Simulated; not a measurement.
# SnS: what the settings do to the optical spectrum, part 2 of 2

Settings are changed, step by step, from a base run on SnS.

DFT, PBE, plane-wave PAW, default files, scalar-relativistic, independent-particle optical response without local fields.

So far. Step 4 (Functional LDA): The static polarisability goes from 6.05 to 6.58 Å, the least direct gap goes from 1.66 to 1.55 eV, the onset goes from 1.66 to 1.55 eV and the strongest peak goes from 3.27 to 3.16 eV, at about the same cost. Step 5 (Scissors of 1.5 eV): The static polarisability goes from 6.05 to 4.16 Å, the least direct gap goes from 1.66 to 3.16 eV, the onset goes from 1.66 to 3.16 eV and the strongest peak goes from 3.27 to 4.76 eV, at about the same cost.

## Step 7: Functional PBEsol

The cell stays as it is, so only the potential changes with the functional.

This step: DFT, PBEsol, plane-wave PAW, default files, scalar-relativistic, independent-particle optical response without local fields.

The input, input.yaml:

```yaml
crystal:
  lattice:
    - [4.333209989, 0.0, 0.0]
    - [0.0, 4.0664074437, 0.0]
    - [0.0, 0.0, 17.86]
  atoms:
    - { symbol: Sn, position: [0.0078833684, 0.0, 0.5799282411] }
    - { symbol: Sn, position: [0.5078833684, 0.5, 0.4200717589] }
    - { symbol: S, position: [0.0912166316, 0.0, 0.4361547751] }
    - { symbol: S, position: [0.5912166316, 0.5, 0.5638452249] }
kpoints:
  mp_grid: { grid: [6, 7, 1] }
scf:
  occupations: { method: fixed }
hamiltonian:
  xc: pbesol
  pseudopotentials: { kind: paw }
output:
  optics:
    e_range: [0, 15]
    de: 0.05
    sigma: 0.15
    nscf_kmesh: { grid: [12, 12, 1] }
    bands: { spectra_wanted_up_to: 15 }
```

Run with:

```bash
$ dft run input.yaml --threads 4 --pin off --max-ram 8192MiB --backend cpu --events-out ev --progress --plain --runs-dir out
```

Numbers of over 12 decimals in the logs are rounded to 6 here.

What it wrote:

```text
[...]
Crystal: 4 atoms, lattice volume = 314.704 Å³
Basis set: ecut = 420 eV, 6141 PW (Γ)
Bands: 24, of which v1, the nominal top of the filled ones, is band 20 counted from 1 (19 counted from 0)
[...]
k-points: 16 of 42 (time reversal used)
[...]
SCF 1 converged in 10 iterations: F = -13670.859183 eV  dr2 = 4.44e-12
[...]
SCF converged after 10 iterations
Free energy (F): -13670.859183 eV
[...]
Fermi energy:    -0.966757 eV
[...]
(head of the table of spectra)
# eps_inf(xx yy zz) = 5.508844 5.518124 3.115740
# eps_inf_bands = all
# eps_inf_summed_bands(xx yy zz) = 5.476781 5.486079 3.083682
# eps_inf_completed(xx yy zz) = 5.508844 5.518124 3.115740
# k_sum = mesh_cells
# eps2_relative_error = 0.0006
# eps_inf_relative_error = 0.0038
# f_sum_n_eff(xx yy zz) = 22.691081 22.699790 22.692115 of n_electrons = 40.000000
# f_sum_n_eff_momentum_only(xx yy zz) = 22.211735 22.235247 22.230413
# n_bands = 88
# n_bands_set_by = photon_energy
# valid_up_to_ev = 20.375659
# evaluated_top_ev = 44.250000
# all_electron_strengths = true
# band_completion = completed
# lanczos_steps = 7
# wanted_up_to_ev = 15.000000
# change_inside_cells = 0.0006 (estimated)
```

Elapsed: 85 s, on 4 threads of Arm Neoverse V2, shared host; peak memory 1.7 GiB.

Read-outs, printed or worked out from the files:

* static polarisability along x: 6.408 Å
* onset (0.5 % absorbance, or the direct gap if higher): 1.581 eV
* strongest absorbance peak: 3.199 eV
* peak absorbance: 20.56 %
* least direct gap on the mesh: 1.581 eV
* bands summed: 88
* spectra valid up to: 20.38 eV
* electrons in the f-sum: 22.69

The absorbance of the free sheet, E ∥ x has structure finer than the step of the table below, so its rows give means over 0.5 eV, whole bins alone (the curve runs from 0 to 15 eV). Peaks (eV: height): base run 2.50: 19.0, 3.25: 20.7, 6.80: 10.9, 8.30: 9.06; functional PBEsol 2.45: 19.5, 3.20: 20.6, 6.75: 11.0, 8.25: 9.12.

The runs together, line E ∥ x. The absorbance of the free sheet, E ∥ x by photon energy; means over each step:

```
photon energy (eV)  base run (%)  functional PBEsol (%)
               1.0        3.8e-5                 7.1e-4
               1.5          1.02                   1.67
               2.0          4.73                   5.44
               2.5          14.9                   15.6
               3.0          13.6                   15.1
               3.5          17.8                   17.4
               4.0          13.7                   12.8
               4.5          11.0                   10.9
               5.0          10.3                   9.89
               5.5          8.45                   8.21
               6.0          7.50                   7.75
               6.5          9.24                   9.70
               7.0          8.48                   7.62
               7.5          5.50                   6.00
               8.0          6.04                   6.62
               8.5          7.38                   6.91
               9.0          6.80                   6.72
               9.5          7.06                   6.86
              10.0          6.03                   5.67
              10.5          5.55                   5.44
              11.0          4.66                   4.52
              11.5          4.35                   4.21
              12.0          2.86                   2.71
              12.5          2.74                   2.66
              13.0          2.47                   2.37
              13.5          2.40                   2.32
              14.0          2.04                   1.99
              14.5          1.77                   1.70
```

The static polarisability goes from 6.05 to 6.41 Å, the least direct gap goes from 1.66 to 1.58 eV, the onset goes from 1.66 to 1.58 eV and the strongest peak goes from 3.27 to 3.20 eV, at about the same cost.

## Step 8: Line width, 0.3 eV

The broadening is typed; it stands in for lifetimes and for the finite mesh, and it sets peak heights.

This step: DFT, PBE, plane-wave PAW, default files, scalar-relativistic, independent-particle optical response without local fields.

Edit input.yaml of step 7 so:

```diff
@@ -15,3 +15,3 @@
 hamiltonian:
-  xc: pbesol
+  xc: pbe
   pseudopotentials: { kind: paw }
@@ -21,3 +21,3 @@
     de: 0.05
-    sigma: 0.15
+    sigma: 0.3
     nscf_kmesh: { grid: [12, 12, 1] }
```

What it wrote:

```text
[...]
Crystal: 4 atoms, lattice volume = 314.704 Å³
Basis set: ecut = 420 eV, 6141 PW (Γ)
Bands: 24, of which v1, the nominal top of the filled ones, is band 20 counted from 1 (19 counted from 0)
[...]
k-points: 16 of 42 (time reversal used)
[...]
SCF 1 converged in 10 iterations: F = -13854.198187 eV  dr2 = 6.05e-12
[...]
SCF converged after 10 iterations
Free energy (F): -13854.198187 eV
[...]
Fermi energy:    -0.895134 eV
[...]
(head of the table of spectra)
# eps_inf(xx yy zz) = 5.273887 5.281876 3.094103
# eps_inf_bands = all
# eps_inf_summed_bands(xx yy zz) = 5.243065 5.251065 3.063228
# eps_inf_completed(xx yy zz) = 5.273887 5.281876 3.094103
# k_sum = mesh_cells
# eps2_relative_error = 0.0009
# eps_inf_relative_error = 0.0038
# f_sum_n_eff(xx yy zz) = 23.053310 23.073205 23.036799 of n_electrons = 40.000000
# f_sum_n_eff_momentum_only(xx yy zz) = 22.370719 22.382567 22.376357
# n_bands = 92
# n_bands_set_by = photon_energy
# valid_up_to_ev = 20.856455
# evaluated_top_ev = 46.350000
# all_electron_strengths = true
# band_completion = completed
# lanczos_steps = 7
# wanted_up_to_ev = 15.000000
# change_inside_cells = 0.0005 (estimated)
```

It took 85 s on 4 threads; peak memory 1.7 GiB; 5.6 min of CPU time.

Numbers from this step:

| Property | Result |
| --- | --- |
| static polarisability along x | 6.074 Å |
| onset (0.5 % absorbance, or the direct gap if higher) | 1.659 eV |
| strongest absorbance peak | 3.367 eV |
| peak absorbance | 18.19 % |
| least direct gap on the mesh | 1.659 eV |
| bands summed | 92 |
| spectra valid up to | 20.86 eV |
| program's estimate of the k-sum error in Im epsilon | 0.09 % |
| electrons in the f-sum | 23.05 |

The absorbance of the free sheet, E ∥ x has structure finer than the step of the table below, so its rows give means over 0.5 eV, whole bins alone (the curve runs from 0 to 15 eV). Peaks (eV: height): base run 2.50: 19.0, 3.25: 20.7, 6.80: 10.9, 8.30: 9.06; line width, 0.3 eV 3.35: 18.2, 6.75: 10.0, 8.30: 7.85.

The runs together, line E ∥ x. Table of absorbance of the free sheet, E ∥ x by photon energy; means over each step:

```
photon energy (eV)  base run (%)  line width, 0.3 eV (%)
               0.5             0                       0
               1.0        3.8e-5                  0.0190
               1.5          1.02                    1.18
               2.0          4.73                    5.45
               2.5          14.9                    13.4
               3.0          13.6                    14.6
               3.5          17.8                    17.5
               4.0          13.7                    13.9
               4.5          11.0                    11.2
               5.0          10.3                    10.3
               5.5          8.45                    8.52
               6.0          7.50                    7.71
               6.5          9.24                    9.14
               7.0          8.48                    8.42
               7.5          5.50                    5.61
               8.0          6.04                    6.24
               8.5          7.38                    7.30
               9.0          6.80                    6.82
               9.5          7.06                    6.93
              10.0          6.03                    6.05
              10.5          5.55                    5.52
              11.0          4.66                    4.76
              11.5          4.35                    4.23
              12.0          2.86                    3.00
              12.5          2.74                    2.69
              13.0          2.47                    2.51
              13.5          2.40                    2.37
              14.0          2.04                    2.04
              14.5          1.77                    1.80
```

The static polarisability goes from 6.05 to 6.07 Å, the least direct gap stays at 1.66 eV, the onset stays at 1.66 eV and the strongest peak goes from 3.27 to 3.37 eV, at about the same cost.

## Step 9: Cost and result

Missteps, static runs and runs along another axis are left out of this table.

Times are for 4 threads of Arm Neoverse V2, shared host. The series side by side:

```
no.                 run  static polarisability along x (Å)  onset (0.5 % absorbance, or the direct gap if higher) (eV)  strongest absorbance peak (eV)  time  memory (GiB)
  1            spectrum                              6.050                                                       1.659                           3.268  84 s           1.7
  2      functional LDA                              6.582                                                       1.549                           3.155  84 s           1.7
  3  scissors of 1.5 eV                              4.165                                                       3.159                           4.764  77 s           1.6
  4   functional PBEsol                              6.408                                                       1.581                           3.199  85 s           1.7
  5  line width, 0.3 eV                              6.074                                                       1.659                           3.367  85 s           1.7
```

## Step 10: Results

| Item | Value |
| --- | --- |
| static polarisability along x | 6.05 Å |
| onset (0.5 % absorbance, or the direct gap if higher) | 1.66 eV |
| strongest absorbance peak | 3.27 eV |
| peak absorbance | 20.8 % |

The static polarisability, missteps apart, moves most in “scissors of 1.5 eV” (-31 %), “functional LDA” (+9 %) and “functional PBEsol” (+6 %). It changes by under 1 % in “line width, 0.3 eV”. Lines 0.15 eV wide carry a tail of absorption under the direct gap, past the threshold already at 1.51 eV. Across the runs of step 9 the static polarisability along x runs from 4.16 Å (scissors of 1.5 eV) to 6.58 Å (functional LDA). Excitons and phonon-assisted transitions are missing, and so are local fields; PBE gaps are as a rule too small, which pulls the onset down and the polarisability up. In the base run ε includes the program's bounded estimate of what the bands above those summed add. Spin-orbit coupling is left out although heavy atoms are present. In the base run the cell is 17.9 Å high, and the in-plane polarisability is (ε − 1) times that height over 4π; a run in another cell uses its own height.

[Logs are printed without paths, hosts, clocks, repeated set-up lines and the standing remarks that a program may print on its own settings, such as how far it seeks lower states.]

[Hosts, paths, dates, database ids (printed as entryN), source tags and the programs' standing remarks are cut or masked in the printed files.]
